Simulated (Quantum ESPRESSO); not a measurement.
## The states of the two spins in RbCo2Se2

Wanted: the exchange-split electronic structure of RbCo2Se2.

Program: Quantum ESPRESSO 7.5. Level of theory: PBEsol; plane waves with GBRV 1.5 PBEsol potentials, no spin-orbit coupling. Results are calculated unless marked as measured.

## 1. Set-up

It takes space group I4/mmm (No. 139, tetragonal). The conventional cell has a = 3.917 Å, b = 3.917 Å, c = 13.952 Å, α = 90.00°, β = 90.00°, γ = 90.00°. Nearest to Rb lie 8 Se at 3.52 Å and 4 Rb at 3.92 Å. Nearest to Co lie 4 Se at 2.36 Å. Se has 4 Co at 2.36 Å and 4 Rb at 3.52 Å nearest. Farther neighbours and most contacts between anions are not listed.

As a file:

```cif
data_structure
_symmetry_space_group_name_H-M 'P 1'
_symmetry_Int_Tables_number 1
_cell_length_a 7.5059
_cell_length_b 7.5059
_cell_length_c 7.5059
_cell_angle_alpha 149.747
_cell_angle_beta 149.747
_cell_angle_gamma 43.314
_cell_volume 107.06
loop_
_atom_site_label
_atom_site_type_symbol
_atom_site_fract_x
_atom_site_fract_y
_atom_site_fract_z
_atom_site_occupancy
Rb1 Rb 0.00000 0.00000 0.00000 1
Co2 Co 0.75000 0.25000 0.50000 1
Co3 Co 0.25000 0.75000 0.50000 1
Se4 Se 0.34408 0.34408 0.00000 1
Se5 Se 0.65592 0.65592 0.00000 1
```

The cell comes from Materials Project 2023-11-01, a database of computed structures, and need not be the stable phase.

## 2. The magnetic state

This state came out lowest in a comparison of starts that is told elsewhere.

The input, pw.in:

```
&CONTROL
  calculation = 'scf'
  prefix = 'pwscf'
  outdir = './tmp'
  pseudo_dir = './pseudo'
  disk_io = 'low'
/
&SYSTEM
  ibrav = 0
  celldm(1) = 8
  nat = 5
  ntyp = 3
  ecutwfc = 40
  ecutrho = 280
  nbnd = 44
  occupations = 'smearing'
  smearing = 'fd'
  degauss = 0.00367493
  nspin = 2
  starting_magnetization(1) = 0
  starting_magnetization(2) = 0.1765
  starting_magnetization(3) = 0
/
&ELECTRONS
  conv_thr = 1d-08
  electron_maxstep = 150
  mixing_beta = 0.3
/
ATOMIC_SPECIES
Rb     85.4678 rb_pbesol_v1.uspp.F.UPF
Co     58.9332 co_pbesol_v1.2.uspp.F.UPF
Se     78.9710 se_pbesol_v1.uspp.F.UPF
CELL_PARAMETERS alat
  -0.4626793632745    0.4626793632745    1.6478676368394
   0.4626793632745   -0.4626793632745    1.6478676368394
   0.4626793632745    0.4626793632745   -1.6478676368394
ATOMIC_POSITIONS crystal
Rb      0.0000000000    0.0000000000    0.0000000000
Co      0.7500000000    0.2500000000    0.5000000000
Co      0.2500000000    0.7500000000    0.5000000000
Se      0.3440850000    0.3440850000    0.0000000000
Se      0.6559150000    0.6559150000    0.0000000000
K_POINTS automatic
8 8 8 0 0 0
```

Run with:

```sh
$ OMP_NUM_THREADS=1 mpirun -n 4 pw.x -nk 4 -in pw.in > pw.out
```

What it wrote:

```text
Program PWSCF v.7.5 starts

     Message from routine setup:
     using ibrav=0 with symmetry is DISCOURAGED, use correct ibrav instead

     K-points division:     npool     =       4
     Subspace diagonalization in iterative solution of the eigenvalue problem:

     bravais-lattice index     =            0
     lattice parameter (alat)  =       8.0000  a.u.
     unit-cell volume          =     722.4579 (a.u.)^3
     number of atoms/cell      =            5
     number of atomic types    =            3
     number of electrons       =        55.00
     number of Kohn-Sham states=           44
     kinetic-energy cutoff     =      40.0000  Ry
     charge density cutoff     =     280.0000  Ry
     scf convergence threshold =      1.0E-08
     mixing beta               =       0.3000
     number of iterations used =            8  plain     mixing
     Exchange-correlation= SLA  PW   PSX  PSC
                           (   1   4  10   8   0   0   0)

     celldm(1)=   8.000000  celldm(2)=   0.000000  celldm(3)=   0.000000
     celldm(4)=   0.000000  celldm(5)=   0.000000  celldm(6)=   0.000000

     crystal axes: (cart. coord. in units of alat)
               a(1) = (  -0.462679   0.462679   1.647868 )
               a(2) = (   0.462679  -0.462679   1.647868 )
               a(3) = (   0.462679   0.462679  -1.647868 )

     reciprocal axes: (cart. coord. in units 2 pi/alat)
               b(1) = (  0.000000  1.080662  0.303422 )
               b(2) = (  1.080662  0.000000  0.303422 )
               b(3) = (  1.080662  1.080662  0.000000 )

     PseudoPot. # 1 for Rb read from file:
     rb_pbesol_v1.uspp.F.UPF
     Pseudo is Ultrasoft + core correction, Zval =  9.0

     PseudoPot. # 2 for Co read from file:
     co_pbesol_v1.2.uspp.F.UPF
     Pseudo is Ultrasoft + core correction, Zval = 17.0

     PseudoPot. # 3 for Se read from file:
     se_pbesol_v1.uspp.F.UPF
     Pseudo is Ultrasoft + core correction, Zval =  6.0

     atomic species   valence    mass     pseudopotential
     Rb                9.00    85.46780     Rb( 1.00)
     Co               17.00    58.93320     Co( 1.00)
     Se                6.00    78.97100     Se( 1.00)

     Starting magnetic structure
     atomic species   magnetization
     Rb              0.000
     Co              0.176
     Se              0.000

     16 Sym. Ops., with inversion, found

   Cartesian axes

     site n.     atom                  positions (alat units)
         1        Rb     tau(   1) = (   0.0000000   0.0000000   0.0000000  )
         2        Co     tau(   2) = (  -0.0000000   0.4626794   0.8239338  )
         3        Co     tau(   3) = (   0.4626794  -0.0000000   0.8239338  )
         4        Se     tau(   4) = (  -0.0000000  -0.0000000   1.1340131  )
         5        Se     tau(   5) = (   0.0000000   0.0000000   2.1617222  )

     number of k points=    59  Fermi-Dirac smearing, width (Ry)=  0.0037
                       cart. coord. in units 2pi/alat
        k(    1) = (   0.0000000   0.0000000   0.0000000), wk =   0.0019531
        k(    2) = (   0.1350827   0.1350827   0.0000000), wk =   0.0078125
        k(    3) = (   0.2701655   0.2701655   0.0000000), wk =   0.0078125
        k(    4) = (   0.4052482   0.4052482   0.0000000), wk =   0.0078125
        k(    5) = (  -0.5403310  -0.5403310   0.0000000), wk =   0.0039062
        [... 54 further k-points ...]

     Dense  grid:    57063 G-vectors     FFT dimensions: (  75,  75,  75)

     Smooth grid:    24705 G-vectors     FFT dimensions: (  60,  60,  60)

     Check: negative core charge=   -0.000014
     Generating pointlists ...
     new r_m :   0.3432 (alat units)  2.7455 (a.u.) for type    1
     new r_m :   0.2298 (alat units)  1.8380 (a.u.) for type    2
     new r_m :   0.2298 (alat units)  1.8380 (a.u.) for type    3

     Initial potential from superposition of free atoms

     starting charge      52.4941, renormalised to      55.0000

     negative rho (up, down):  3.596E-02 3.596E-02
     Starting wfcs are   44 randomized atomic wfcs

     Self-consistent Calculation

     iteration #  1     ecut=    40.00 Ry     beta= 0.30
     Davidson diagonalization with overlap
     ethr =  1.00E-02,  avg # of iterations =  5.0

     negative rho (up, down):  3.501E-02 3.505E-02

     total energy              =    -723.45325719 Ry
     estimated scf accuracy    <      34.15698107 Ry

     total magnetization       =     2.63 Bohr mag/cell
     absolute magnetization    =     3.26 Bohr mag/cell

     iteration #  2     ecut=    40.00 Ry     beta= 0.30
     Davidson diagonalization with overlap
     ethr =  1.00E-02,  avg # of iterations =  3.0

     negative rho (up, down):  3.371E-02 3.379E-02

     total energy              =    -734.33465381 Ry
     estimated scf accuracy    <      44.29390349 Ry

     total magnetization       =     0.16 Bohr mag/cell
     absolute magnetization    =     0.35 Bohr mag/cell

     [... further iterations left out ...]

     iteration # 17     ecut=    40.00 Ry     beta= 0.30
     Davidson diagonalization with overlap
     ethr =  1.53E-10,  avg # of iterations =  2.1

     negative rho (up, down):  3.445E-02 3.443E-02

     total energy              =    -736.44259005 Ry
     estimated scf accuracy    <       0.00000003 Ry

     total magnetization       =     2.39 Bohr mag/cell
     absolute magnetization    =     2.47 Bohr mag/cell

     iteration # 18     ecut=    40.00 Ry     beta= 0.30
     Davidson diagonalization with overlap
     ethr =  6.00E-11,  avg # of iterations =  2.1

     negative rho (up, down):  3.445E-02 3.443E-02

     Magnetic moment per site  (integrated on atomic sphere of radius R)
     atom   1 (R=0.343)  charge=  7.8772  magn=  0.0200
     atom   2 (R=0.230)  charge= 15.3156  magn=  1.0637
     atom   3 (R=0.230)  charge= 15.3156  magn=  1.0637
     atom   4 (R=0.230)  charge=  3.3557  magn=  0.0426
     atom   5 (R=0.230)  charge=  3.3557  magn=  0.0426

     End of self-consistent calculation

     Number of k-points >= 100: set verbosity='high' to print the bands.

     the Fermi energy is     9.1017 ev

!    total energy              =    -736.44259007 Ry
     estimated scf accuracy    <          1.3E-09 Ry
     smearing contrib. (-TS)   =      -0.00230960 Ry
     internal energy E=F+TS    =    -736.44028047 Ry

     The total energy is F=E-TS. E is the sum of the following terms:
     one-electron contribution =    -680.64768336 Ry
     hartree contribution      =     361.48161258 Ry
     xc contribution           =    -136.69110541 Ry
     ewald contribution        =    -280.58310428 Ry

     total magnetization       =     2.39 Bohr mag/cell
     absolute magnetization    =     2.47 Bohr mag/cell

     convergence has been achieved in  18 iterations

=------------------------------------------------------------------------------=
   JOB DONE.
=------------------------------------------------------------------------------=
```

The job ended after 2.8 min (4 MPI ranks of AMD EPYC 7R13 (Zen 3), shared host; peak memory 0.96 GiB).

Spin moment in the atom's sphere by atom:

```tsv
atom	spin moment in the atom's sphere (μB)
Rb1	0.02
Co2	1.06
Co3	1.06
Se4	0.04
Se5	0.04
```

Numbers from this step:

```yaml
smearing_term_ts: 0.03142 eV
magnetization: 2.39 μB
absolute_magnetization: 2.47 μB
final_state: ferromagnetic
```

## 3. Post-processing

The input, projwfc.in:

```
&PROJWFC
  prefix = 'pwscf'
  outdir = './tmp'
  filpdos = 'pdos'
  ngauss = 0
  degauss = 0.01
  DeltaE = 0.05
  Emin = 0.1
  Emax = 14.1
/
```

Run with:

```sh
$ OMP_NUM_THREADS=1 mpirun -n 4 projwfc.x -nk 4 -in projwfc.in > projwfc.out
```

What it wrote:

```text
[banner, memory and clock lines left out]
Program PROJWFC v.7.5 starts

     [... lines left out ...]
     IMPORTANT: XC functional enforced from input :
     Exchange-correlation= PBESOL
                           (   1   4  10   8   0   0   0)
     Any further DFT definition will be discarded
     Please, verify this is what you really want

     G-vector sticks info

     Check: negative core charge=   -0.000014

     negative rho (up, down):  3.445E-02 3.443E-02

     Gaussian broadening (read from input): ngauss,degauss=   0    0.010000

     Calling projwave ....

  Problem Sizes
  natomwfc =           44
  nbnd     =           44
  nkstot   =          118
  npwx     =         3163
  nkb      =           90

     Atomic states used for projection
     (read from pseudopotential files):

     state #   1: atom   1 (Rb ), wfc  1 (l=0 m= 1)
     state #   2: atom   1 (Rb ), wfc  2 (l=1 m= 1)
     state #   3: atom   1 (Rb ), wfc  2 (l=1 m= 2)
     state #   4: atom   1 (Rb ), wfc  2 (l=1 m= 3)
     state #   5: atom   1 (Rb ), wfc  3 (l=0 m= 1)
     state #   6: atom   1 (Rb ), wfc  4 (l=2 m= 1)
     state #   7: atom   1 (Rb ), wfc  4 (l=2 m= 2)
     state #   8: atom   1 (Rb ), wfc  4 (l=2 m= 3)
     state #   9: atom   1 (Rb ), wfc  4 (l=2 m= 4)
     state #  10: atom   1 (Rb ), wfc  4 (l=2 m= 5)
     state #  11: atom   2 (Co ), wfc  1 (l=0 m= 1)
     state #  12: atom   2 (Co ), wfc  2 (l=1 m= 1)
     state #  13: atom   2 (Co ), wfc  2 (l=1 m= 2)
     state #  14: atom   2 (Co ), wfc  2 (l=1 m= 3)
     state #  15: atom   2 (Co ), wfc  3 (l=2 m= 1)
     state #  16: atom   2 (Co ), wfc  3 (l=2 m= 2)
     state #  17: atom   2 (Co ), wfc  3 (l=2 m= 3)
     state #  18: atom   2 (Co ), wfc  3 (l=2 m= 4)
     state #  19: atom   2 (Co ), wfc  3 (l=2 m= 5)
     state #  20: atom   2 (Co ), wfc  4 (l=0 m= 1)
     state #  21: atom   2 (Co ), wfc  5 (l=1 m= 1)
     state #  22: atom   2 (Co ), wfc  5 (l=1 m= 2)
     state #  23: atom   2 (Co ), wfc  5 (l=1 m= 3)
     state #  24: atom   3 (Co ), wfc  1 (l=0 m= 1)
     state #  25: atom   3 (Co ), wfc  2 (l=1 m= 1)
     state #  26: atom   3 (Co ), wfc  2 (l=1 m= 2)
     state #  27: atom   3 (Co ), wfc  2 (l=1 m= 3)
     state #  28: atom   3 (Co ), wfc  3 (l=2 m= 1)
     state #  29: atom   3 (Co ), wfc  3 (l=2 m= 2)
     state #  30: atom   3 (Co ), wfc  3 (l=2 m= 3)
     state #  31: atom   3 (Co ), wfc  3 (l=2 m= 4)
     state #  32: atom   3 (Co ), wfc  3 (l=2 m= 5)
     state #  33: atom   3 (Co ), wfc  4 (l=0 m= 1)
     state #  34: atom   3 (Co ), wfc  5 (l=1 m= 1)
     state #  35: atom   3 (Co ), wfc  5 (l=1 m= 2)
     state #  36: atom   3 (Co ), wfc  5 (l=1 m= 3)
     state #  37: atom   4 (Se ), wfc  1 (l=0 m= 1)
     state #  38: atom   4 (Se ), wfc  2 (l=1 m= 1)
     state #  39: atom   4 (Se ), wfc  2 (l=1 m= 2)
     state #  40: atom   4 (Se ), wfc  2 (l=1 m= 3)
     state #  41: atom   5 (Se ), wfc  1 (l=0 m= 1)
     state #  42: atom   5 (Se ), wfc  2 (l=1 m= 1)
     state #  43: atom   5 (Se ), wfc  2 (l=1 m= 2)
     state #  44: atom   5 (Se ), wfc  2 (l=1 m= 3)

 [... projections of the bands left out ...]

Lowdin Charges:

     Atom #   1: total charge =   9.1120, s =  2.1355, p =  5.9160, d =  1.0604,
                 spin up      =   4.5905, s =  1.0786,
                 spin up      =   4.5905, p =  2.9588, pz=  0.9900, px=  0.9844, py=  0.9844,
                 spin up      =   4.5905, d =  0.5531, dz2=  0.1083, dxz=  0.1137, dyz=  0.1137, dx2-y2=  0.0979, dxy=  0.1194,
                 spin down    =   4.5215, s =  1.0569,
                 spin down    =   4.5215, p =  2.9572, pz=  0.9900, px=  0.9836, py=  0.9836,
                 spin down    =   4.5215, d =  0.5074, dz2=  0.1048, dxz=  0.1068, dyz=  0.1068, dx2-y2=  0.0811, dxy=  0.1078,
                 polarization =   0.0690, s =  0.0217, p =  0.0016, d =  0.0457,
     Atom #   2: total charge =  17.4846, s =  2.4113, p =  7.2526, d =  7.8207,
                 spin up      =   9.2863, s =  1.2091,
                 spin up      =   9.2863, p =  3.6362, pz=  1.2200, px=  1.2081, py=  1.2081,
                 spin up      =   9.2863, d =  4.4410, dz2=  0.9252, dxz=  0.8500, dyz=  0.8500, dx2-y2=  0.8919, dxy=  0.9238,
                 spin down    =   8.1983, s =  1.2022,
                 spin down    =   8.1983, p =  3.6164, pz=  1.1899, px=  1.2132, py=  1.2132,
                 spin down    =   8.1983, d =  3.3797, dz2=  0.7692, dxz=  0.6725, dyz=  0.6725, dx2-y2=  0.6936, dxy=  0.5720,
                 polarization =   1.0880, s =  0.0069, p =  0.0198, d =  1.0612,
     Atom #   3: total charge =  17.4846, s =  2.4113, p =  7.2526, d =  7.8207,
                 spin up      =   9.2863, s =  1.2091,
                 spin up      =   9.2863, p =  3.6362, pz=  1.2200, px=  1.2081, py=  1.2081,
                 spin up      =   9.2863, d =  4.4410, dz2=  0.9252, dxz=  0.8500, dyz=  0.8500, dx2-y2=  0.8919, dxy=  0.9238,
                 spin down    =   8.1983, s =  1.2022,
                 spin down    =   8.1983, p =  3.6164, pz=  1.1899, px=  1.2132, py=  1.2132,
                 spin down    =   8.1983, d =  3.3797, dz2=  0.7692, dxz=  0.6725, dyz=  0.6725, dx2-y2=  0.6936, dxy=  0.5720,
                 polarization =   1.0880, s =  0.0069, p =  0.0198, d =  1.0612,
     Atom #   4: total charge =   5.3484, s =  1.4424, p =  3.9060, d =  0.0000,
                 spin up      =   2.7174, s =  0.7226,
                 spin up      =   2.7174, p =  1.9948, pz=  0.6989, px=  0.6479, py=  0.6479,
                 spin up      =   2.7174, d =  0.0000, dz2=  0.0000, dxz=  0.0000, dyz=  0.0000, dx2-y2=  0.0000, dxy=  0.0000,
                 spin down    =   2.6310, s =  0.7198,
                 spin down    =   2.6310, p =  1.9112, pz=  0.6701, px=  0.6205, py=  0.6205,
                 spin down    =   2.6310, d =  0.0000, dz2=  0.0000, dxz=  0.0000, dyz=  0.0000, dx2-y2=  0.0000, dxy=  0.0000,
                 polarization =   0.0864, s =  0.0028, p =  0.0836, d =  0.0000,
     Atom #   5: total charge =   5.3484, s =  1.4424, p =  3.9060, d =  0.0000,
                 spin up      =   2.7174, s =  0.7226,
                 spin up      =   2.7174, p =  1.9948, pz=  0.6989, px=  0.6479, py=  0.6479,
                 spin up      =   2.7174, d =  0.0000, dz2=  0.0000, dxz=  0.0000, dyz=  0.0000, dx2-y2=  0.0000, dxy=  0.0000,
                 spin down    =   2.6310, s =  0.7198,
                 spin down    =   2.6310, p =  1.9112, pz=  0.6701, px=  0.6205, py=  0.6205,
                 spin down    =   2.6310, d =  0.0000, dz2=  0.0000, dxz=  0.0000, dyz=  0.0000, dx2-y2=  0.0000, dxy=  0.0000,
                 polarization =   0.0864, s =  0.0028, p =  0.0836, d =  0.0000,
     Spilling Parameter:   0.0040
```

The job ended after 3.5 s (4 MPI ranks; peak memory 0.48 GiB; 14 s of CPU time).

The density of states has structure finer than the step of the table below, so its rows give means over 0.5 eV, whole bins alone (the curve runs from -9.00 to 5.05 eV). Peaks (eV: height): up -5.75: 2.9, -4.40: 7.25, -1.65: 7.46, -0.35: 3.67; down -5.60: 2.85, -4.05: 5.94, -0.70: 6.66, 0.70: 4.81; Rb1 p up -5.70: 0.0351, -4.40: 0.0592, -0.25: 0.0081, 3.45: 0.0188; Rb1 p down -5.55: 0.0355, -4.15: 0.0547, 3.70: 0.0176; Co2 d up -4.40: 1.1, -1.65: 3.46, -0.45: 1.3.

Gaussian broadening of 0.136 eV on the SCF mesh. The density of states by energy, zero at the Fermi level; means over each step; 7 of 8 lines; values in states/eV/cell:

```tsv
energy (eV)	up	down	Rb1 p up	Rb1 p down	Co2 d up	Co2 d down	Se4 p up
-7.0	0	0	0	0	0	0	0
-6.5	0.0719	0.00213	4.5e-4	5.7e-6	0.00471	9.7e-5	0.0194
-6.0	1.84	1.05	0.0163	0.00797	0.104	0.0434	0.492
-5.5	1.51	2.14	0.0180	0.0255	0.0827	0.0835	0.410
-5.0	0.789	0.651	0.00915	0.00624	0.0855	0.0313	0.210
-4.5	4.67	1.68	0.0437	0.0223	0.697	0.141	1.29
-4.0	2.91	4.99	0.0100	0.0344	0.446	0.603	0.818
-3.5	0.238	1.48	1.2e-4	0.00253	0.0373	0.176	0.0656
-3.0	0.774	0.00551	1.8e-4	0	0.365	4.0e-4	0.00340
-2.5	2.19	0.00763	0.00208	0	0.973	0.00366	0.0198
-2.0	3.89	0.859	0.00271	2.2e-4	1.77	0.390	0.0706
-1.5	4.95	2.52	0.00205	0.00253	2.28	1.08	0.0707
-1.0	1.10	3.92	0.00118	0.00285	0.427	1.74	0.0605
-0.5	2.97	4.51	0.00463	0.00128	1.09	2.08	0.234
0.0	2.63	1.46	0.00567	0.00142	0.809	0.590	0.334
0.5	1.18	3.03	0.00183	0.00416	0.312	1.13	0.217
1.0	0.284	2.97	2.3e-4	0.00418	0.0690	1.05	0.0660
1.5	0.0106	0.713	5.5e-6	6.0e-4	1.1e-4	0.207	5.4e-4
2.0	0.0701	0.0598	4.0e-4	2.8e-4	0.00100	0.00548	0.00410
2.5	0.373	0.162	0.00182	7.2e-4	0.00633	0.00414	0.0140
3.0	1.07	0.725	0.00706	0.00438	0.0257	0.0203	0.0365
3.5	1.71	1.54	0.0145	0.0118	0.0450	0.0577	0.0493
4.0	1.75	1.77	0.00956	0.0118	0.0380	0.0674	0.0723
4.5	1.75	1.85	0.0107	0.0102	0.0359	0.0596	0.0688
```

## 4. What came out

- state: ferromagnetic
- largest moment in a sphere: 1.06 μB

**Reading.** Distinct peaks of the density of states (up) stand at -5.75, -4.40, -1.65, -0.35 and 4.35 eV; the one at -1.65 eV is strongest. These are Kohn–Sham states without spin–orbit coupling, on the mesh of the self-consistent run.

[Logs and program files are shortened in this print: banners, set-up blocks, solver, clock and traceback lines can be left out without a mark of their own.]

[Logs are printed without paths, hosts, clocks, repeated set-up lines and the standing remarks that a program may print on its own settings, such as how far it seeks lower states.]

[Hosts, paths, dates, database ids (printed as entryN), source tags and the programs' standing remarks are cut or masked in the printed files.]

[Where a cell is said to come from a database of computed structures, the database is the Materials Project.]
